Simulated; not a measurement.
# Charge state −1 of V_K (site 2) in K2MoO4 (C2/m), part 2 of 2

Wanted: the geometry of V_K (site 2) at charge −1 in K2MoO4 (C2/m), and the states that it brings. We take a cell of 56 host atoms with 1 K taken out.

Plane-wave PAW DFT, PBEsol; relaxation and single points of a defect supercell at fixed charge in a uniform background.

So far: The structure; Relaxing the atoms, PBEsol.

**3. Levels and charges at this geometry**

Level of this step: plane-wave PAW DFT, PBEsol; single point of a charged defect supercell on the structure relaxed with PBEsol.

Defect states can disperse in a cell of this size, so the energy is taken again at a 2×2×2 shifted mesh, on the relaxed structure. This run also reports how far each state near the gap is spread.

The sampling is now a 2×2×2 shifted mesh.

Input file qm1.point/input.yaml:

```yaml
crystal:
  checkpoint: "../qm1.relax.run"
  host: checkpoint
total_charge: -1
basis:
  ecutwfc: 420
  xc_grid: 2
hamiltonian:
  xc: pbesol
kpoints:
  mp_grid: { grid: [2, 2, 2], shift: [0.5, 0.5, 0.5] }
scf:
  occupations: { method: fermi_dirac, width: 0.01 }
  max_iter: 60
output:
  forces: true
  eigenvalues: true
  charged_corrections:
    epsilon: [2.71, 2.75, 2.72]
    static_epsilon: [[6.43, 0.0, -0.24], [0.0, 13.84, 0.0], [-0.24, 0.0, 5.46]]
    defect_position: [0.137616, 0.627231, 0.362384]
  eigenstates: { localisation: true }
  populations: true
  band_densities: [{ bands: [v1, v1] }, { bands: [c1, c1] }]
  write_density: true
  write_potential: true
  volumetric_format: npy
  elf: true
checkpoint:
  read: "../qm1.relax.run"
  write: "../qm1.point.run"
  compress: false
  write_wavefunctions: false
  write_every: 100000
```

Started as:

```console
dft run input.yaml --threads 4 --pin off --max-ram 7536MiB --backend cpu --events-out ev --progress --plain --runs-dir out
```

Numbers of over 12 decimals in the logs are rounded to 6 here.

The log of the run:

```text
[...]
crystal.checkpoint: the structure is that of <dir>, a `relax` run, at its step 5: its result, under pbesol at a charge of -1 e; 55 atoms read, 0 with a starting moment; crystal.structure_sha256 for this input is
[...]
Crystal: 55 atoms, lattice volume = 1005.578 Å³
Basis set: ecut = 420 eV, 19613 PW (Γ), exchange–correlation on 144×160×192 points (8 copies of the dense FFT grid, shifted against one another)
Bands: 275, of which v1, the nominal top of the filled ones, is band 220 counted from 1 (219 counted from 0)
Symmetry: 1 space group operations
[...]
k-points: 4 of 8 (time reversal used)
[...]
Stability of the state it starts from, as read at its close in the unpolarized treatment: not read negative (Ritz values of 1 − χ₀K, real part plus size of imaginary part, from 1.0 to 1.1, by its mixing steps under no symmetry)
[...]
iter 1 solved again at ethr=2.19e-7 eV; its pass at ethr=3.10e-3 eV (dr2=9.63e-4 eV) is discarded
[...]
SCF iter   6: F=-79896.946270 eV  HF=-79896.946270 eV  |F-HF|=7.00e-9  |Δ(HF+E_count)|=   3.42e-9  Δρ=8.10e-7  dr2=8.26e-9  ethr=2.27e-11  ⟨swp⟩=7.0  Hψ=5712  notcnv=0
SCF 1 converged in 6 iterations: F = -79896.946270 eV  dr2 = 8.26e-9
[...]
SCF converged after 6 iterations
Free energy (F): -79896.946270 eV
[...]
Internal energy: -79896.946270 eV  (E = F + TS)
E sigma→0 (E₀):  -79896.946270 eV
Fermi energy:    5.443880 eV
[...]
--- Forces (eV/Å), atoms counted from 1 ---
  atom   1  K     -0.00240153    -0.00315510     0.00065443
  atom   2  K     -0.00038188     0.00274709     0.00178979
  [... 1 atom left out ...]
  atom   4  K      0.00294458    -0.00004861    -0.00168744
  [... 8 atoms left out ...]
  atom  13  K     -0.00051637    -0.00193945     0.00343805
  [... 10 atoms left out ...]
  atom  24  O      0.00733319    -0.00668243     0.00181350
  [... 3 atoms left out ...]
  atom  28  O     -0.00063407     0.00236222    -0.00012376
  [... 3 atoms left out ...]
  atom  32  O     -0.00703631     0.00132555     0.00194437
  [... 3 atoms left out ...]
  atom  36  O     -0.00216138    -0.00039325     0.00478835
  [... 8 atoms left out ...]
  atom  45  O      0.00346965    -0.00515203     0.00302122
  atom  46  O      0.00260138    -0.00347596     0.00216728
  [... 4 atoms left out ...]
  atom  51  O     -0.00207411    -0.00568912    -0.00504467
  atom  52  O      0.00644475     0.00163465     0.00031191
  [... 3 atoms left out ...]
  max |Σ_I F_I| component: 3.23e-6 eV/Å
--- Charged-cell corrections in eV (Makov–Payne, q = -1.000 e, ε = [2.710, 2.750, 2.720] of the electrons, [[6.430, 0.000, -0.240], [0.000, 13.840, 0.000], [-0.240, 0.000, 5.460]] with the ions) ---
[...]
F Makov-Payne    = n/a  (the rows are of the electrons' constant alone; dft place-levels tells what screens the charge)
[...]
--- Band table (eV) ---
[...]
[... further k-points left out ...]
--- Löwdin populations: 55 sites ---
  site symbol       q [e]
     0      K      8.1963
     1      K      8.1962
  [... 1 atom left out ...]
     3      K      8.1909
  [... 8 atoms left out ...]
    12      K      8.1848
  [... 10 atoms left out ...]
    23      O      6.6963
  [... 3 atoms left out ...]
    27      O      6.6924
  [... 3 atoms left out ...]
    31      O      6.6914
  [... 3 atoms left out ...]
    35      O      6.6966
  [... 8 atoms left out ...]
    44      O      6.7157
    45      O      6.7165
  [... 4 atoms left out ...]
    50      O      6.6727
    51      O      6.6594
  [... 3 atoms left out ...]
  spilling = 0.006043 (of n_electrons = 440.000000)
--- Band densities, each state counted as filled ---
  window                                       electrons  max residual (eV)  cut levels
  bands: [v1, v1]                               2.000000             1.4e-9           0
  bands: [c1, c1]                               2.000000             7.0e-5           0
```

The job ended after 84 s (4 threads of Arm Neoverse V1, shared host; peak memory 4.9 GiB).

In the SCF lines HF is the Harris–Foulkes energy and dr2 the Hartree energy of the density residual, in eV; the loop may stop once dr2 is under the threshold and the program's other checks hold. Hψ counts applications of the Hamiltonian.

Under PBEsol at a 2×2×2 shifted mesh the largest force component on this structure is 0.02 eV/Å.

From eigenstates.tsv, first k-point; energies on the run's zero. The participation number counts the atoms that a state is spread over, of 55; bands count from 0.

| spin | band | energy (eV) | occupation | participation | largest share on | share |
| --- | --- | --- | --- | --- | --- | --- |
| both | 214 | 3.024 | 2.00 | 13.3 | O52 | 0.17 |
| both | 215 | 3.051 | 2.00 | 27.2 | O48 | 0.06 |
| both | 216 | 3.059 | 2.00 | 22.6 | O36 | 0.10 |
| both | 217 | 3.100 | 2.00 | 23.1 | O45 | 0.11 |
| both | 218 | 3.133 | 2.00 | 18.9 | O48 | 0.12 |
| both | 219 | 3.164 | 2.00 | 16.9 | O52 | 0.12 |
| both | 220 | 7.660 | 0.00 | 12.3 | Mo23 | 0.23 |
| both | 221 | 7.792 | 0.00 | 9.6 | Mo23 | 0.27 |
| both | 222 | 7.804 | 0.00 | 8.2 | Mo23 | 0.30 |
| both | 223 | 7.835 | 0.00 | 15.1 | Mo19 | 0.15 |
| both | 224 | 7.860 | 0.00 | 17.0 | Mo21 | 0.14 |

Under PBEsol at the first k-point of a 2×2×2 shifted mesh, the highest filled state is spread over 17 of 55 atoms, and the lowest empty one, 4.50 eV above it, is spread over 12 of 55 atoms.

Valence electrons by atom (Löwdin), nearest atoms first, with the excess over far atoms of the same element, which can also hold differences between inequivalent host sites (the log counts sites from 0):

| atom | distance from the centre (Å) | electrons | excess |
| --- | --- | --- | --- |
| O52 | 2.72 | 6.659 | -0.053 |
| O36 | 2.95 | 6.697 | -0.016 |
| O28 | 2.96 | 6.692 | -0.020 |
| O32 | 2.97 | 6.691 | -0.021 |
| O24 | 2.97 | 6.696 | -0.016 |
| O51 | 3.09 | 6.673 | -0.040 |
| K4 | 3.10 | 8.191 | -0.003 |
| O45 | 3.34 | 6.716 | 0.003 |

Smooth density of the highest filled band in the bc plane at fractional x = 0.138, through the centre, with atoms of K and O within 0.45 Å of it.

Ten steps, logarithmic in the rise over the least value, from '0' (0.00 Å⁻³) to '9' (0.14 Å⁻³), each cell a mean:
```
00012210000000000000000000111000
00013543000000000000000000000000
00002577400000000000000000000000
00000147631000000000000000000000
00000002564100000000000000000000
10000000133210000000000000001222
31000000001100000000000000122245
64200000000000000000110221024666
54310011000000000000234466312577
53110012211000000000035889952135
23100013443100000000002587875201
00000002344320000000000134334310
00012210123321000000000001100110
00013553100111000000000000000000
00001477310000000000000000000000
00000147630000000000000000000000
00000013553100000000000000000000
00000000122100000000000000000000
00000000000000000000000000000100
11000000000000000000001110001233
52000000000000000000001343100135
33100000000000000000001366420002
01100000000000000000000256531000
00000000000000000000000024431000
```
Columns run along b (11.3 Å), rows up along c (13.7 Å). Atoms in or near the plane, at fractional coordinates: K at (0.63, 0.86), O at (0.78, 0.08), O at (0.78, 0.59), O at (0.23, 0.36), O at (0.24, 0.85).

Smooth density of the lowest empty band in the bc plane at fractional x = 0.138, through the centre, with atoms of K and O within 0.45 Å of it.

Ten steps, logarithmic in the rise over the least value, from '0' (0.00 × 1e-2 Å⁻³) to '9' (2.76 × 1e-2 Å⁻³), each cell a mean:
```
11013423431000000012222100001111
22233212554201101221122110000001
02345675544310000133211000000000
11234578984211000001232100000001
22112344587410000011111100001100
01101222114421000011111000001221
32000111100111000001111100000344
64210000000000000000123210000268
75310000000000000000013541000026
22111000000000000000000464100000
01354200000000000000000015642100
00355323101100000001100001332111
11123246631221000000110000000111
22333325664111100000000000000001
02346887744310000000000000000000
11234688984110000000000000000001
12112344376310000000000000000000
00100122102320000000000000000011
32100011110000000000110000000023
75311001110000000000122100000036
88531000000000011000014541000014
35420000000000111110001564100000
00123200000000112222100025642100
00145420000000001222211001443211
```
Columns run along b (11.3 Å), rows up along c (13.7 Å). Atoms in or near the plane, at fractional coordinates: K at (0.63, 0.86), O at (0.78, 0.08), O at (0.78, 0.59), O at (0.23, 0.36), O at (0.24, 0.85).

ELF in the bc plane at fractional x = 0.138, through the centre, with atoms of K and O within 0.45 Å of it. It is the smooth field of the valence electrons, not physical close to the nuclei.

Ten even steps from '0' (0.00) to '9' (0.87), each cell a mean:
```
00233211024531036752000013566530
00268864211342027999730000011100
21037987852111004998896100000012
88512786687410000499789720000047
99984158999730000026999950011015
48999512688741000000247751046521
22589840024310000001211110048986
85113431000000000002577631027999
98620000000000001000379998411589
88741011100000000000037866872036
23321013443100000000003787897301
01111111466521000000000257898620
01344321135653100000000002455420
00378875312344210000000000000000
31038977862111110000000000000123
98512786797310000000000000000158
99984158999620000000000000000016
48999512577620000000000000135421
32589841013210000001332100047887
96213431000000000001467641004899
99841000000000000000379987400379
88874100000000000000148877862025
24543101121000000000013786797300
00111110134310001000000258998620
```
Columns run along b (11.3 Å), rows up along c (13.7 Å). Atoms in or near the plane, at fractional coordinates: K at (0.63, 0.86), O at (0.78, 0.08), O at (0.78, 0.59), O at (0.23, 0.36), O at (0.24, 0.85).

From the caveats of place-levels on the PBEsol run of this state at a 2×2×2 shifted mesh, each cut to its opening words:

- charge −1: it parts from the run at its places by a charge that spreads by about 3.9 Å along one vector (1.6 Å or more is wide), by its potential at epsilon [2.71, 2.75, [...]
- charge −1: its alignment with the host at atomic sites is doubtful: the mean over the far sites moves by -0.0659 eV from their farther parts to their nearer, more than [...]

**4. Results**

```
charge                                                                 : −1
total moment                                                           : none, the run has no spin polarisation
energy gained in the first finished relaxation of this state as set up : 2.02 eV, from the randomly displaced start
largest displacement from the ideal sites                              : 0.34 Å
atoms nearest to the centre                                            : O 2.72, O 2.95, O 2.96, O 2.97, O 2.97, O 3.09, K 3.10 Å
highest filled state at the first k-point                              : spread over 17 of 55 atoms
lowest empty state at the first k-point                                : 4.50 eV above it, spread over 12 of 55 atoms
```

What this shows: At charge −1 the cell relaxes by 2.02 eV from its start (a figure that depends in part on that start) in its first finished relaxation; after the last one (PBEsol) atoms stand up to 0.34 Å from the ideal sites; at the first k-point the highest filled state is spread over 17 of 55 atoms and the lowest empty one lies 4.50 eV above it. place-levels (PBEsol) holds charge −1 at 0 μB, and puts (0/−1) at 0.08 eV above the valence top, with a gap of 4.33 eV. The energy fell by 2.017 eV from the randomly displaced start; against the sites as typed, K13 ends farthest off, by 0.34 Å, once the mean shift is taken out. Against a neutral run at the same places, place-levels reads the difference in charge as wide (3.86 Å where it is widest against the cell, wide from 1.62 Å); the carrier so read can be that of either run. What this leaves open: PBEsol makes the gap too small and tends to spread out bound carriers.

[Logs are printed without paths, hosts, clocks, repeated set-up lines and the standing remarks that a program may print on its own settings, such as how far it seeks lower states.]

[Hosts, paths, dates, database ids (printed as entryN), source tags and the programs' standing remarks are cut or masked in the printed files.]

[A defect's name tells the site on which it was built; relaxed atoms can leave that site.]

[For some hosts the program warned that the k-mesh of the response run may be too coarse for force constants and the static dielectric constant; such warnings are not shown here.]
